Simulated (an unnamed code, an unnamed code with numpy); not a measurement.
# AlN: pressure against V/V0, fitted and tested on a withheld row

System: AlN, 1 Al and 1 N in the cell, space group Fm-3m. Cell as run: a = 2.854, b = 2.854, c = 2.854 Å, angles 60.0, 60.0, 60.0°, 2 atoms. From the study “AlN: band edges against volume”.

Method: DFT r2SCAN, scalar-relativistic, plane waves, PAW; PAW set soft_1 (unnamed code). Settings shared by all rows: cutoff 600 eV, 8×8×8 k-mesh. A parabola through the 5 volumes nearest rest with the conduction minimum at X gives dE_g/dlnV = -9.94 eV at V/V0 = 1, and the pressures give a bulk modulus of 277 GPa there, so the gap moves by 36 meV/GPa. Semilocal functionals usually give gaps that are too small, and light masses that are too light along with them. Without spin–orbit coupling the valence top is threefold; the coupling would split off one band and change the heavy-hole masses.

Symmetry fixes shape and sites; hole masses are thermal values and scatter by a few per cent.

Results; the value marked ? is withheld:

```tsv
V/V0	pressure (GPa)
0.88	45.20
0.91	31.25
0.94	?
0.96	12.19
0.98	5.79
1	-0.01
1.02	-5.26
1.04	-10.03
1.06	-14.34
```

Q: What pressure should the row at V/V0 = 0.94 hold? Fit a suitable law to the other rows.

**Law.** The bulk modulus is B = −dP/d ln V, and it changes with volume, so the pressure is fitted as a parabola in u = ln(V/0.98). In symbols, P = c0 + c1 u + c2 u², with pressure in GPa.

**Fit.** Least squares on 8 rows gives c0 = 5.7755, c1 = -301.646 and c2 = 592.574.

```tsv
V/V0	u	computed	fit	computed − fit
0.88	-0.10763	45.20	45.106	0.094
0.91	-0.074108	31.25	31.384	-0.134
0.96	-0.020619	12.19	12.247	-0.057
0.98	0	5.79	5.776	0.014
1	0.020203	-0.01	-0.077	0.067
1.02	0.040005	-5.26	-5.344	0.084
1.04	0.059423	-10.03	-10.057	0.027
1.06	0.078472	-14.34	-14.246	-0.094
```

At V = 0.98, where u = 0, the slope gives B = −dP/d ln V = 302 GPa. The fit crosses zero pressure at u = 0.0199, V = 0.9997.

**Prediction.** At V/V0 = 0.94, u = -0.041673, so the law predicts 19.375 GPa. The computed value is 19.25 GPa, 0.125 below the prediction (0.6 % of it). The row lies between fitted rows, so this is an interpolation. The miss is 1.6 times the rms residual of the fit, 0.080.

Wall times in the study that this comes from, which may hold more runs than are used here (unnamed code, r2SCAN, AlN, 2 atoms, k-mesh 8×8×8, cutoff 600 eV), all on 4 threads of Arm Neoverse V1, shared host:

| run | dense mesh | runs | wall time |
| --- | --- | --- | --- |
| SCF | – | 10 | 0.56 to 0.58 s each |
| cell relaxation | – | 2 | 0.98 to 2.1 s each |
| SCF, dense-mesh levels and bands, from a saved state | 16×16×16 | 9 | 1.1 s each |
| SCF and states at listed k-points, from a saved state | – | 9 | 0.82 to 0.85 s each |

Each time is that of one step. Some steps read the files of earlier runs, which need not all be listed here.

[Launcher and loader lines and one remark on files are left out of these logs.]

[Logs are printed without paths, hosts, clocks, repeated set-up lines and the standing remarks that a program may print on its own settings, such as how far it seeks lower states.]

[Hosts, paths, dates, database ids (printed as entryN), source tags and the programs' standing remarks are cut or masked in the printed files.]
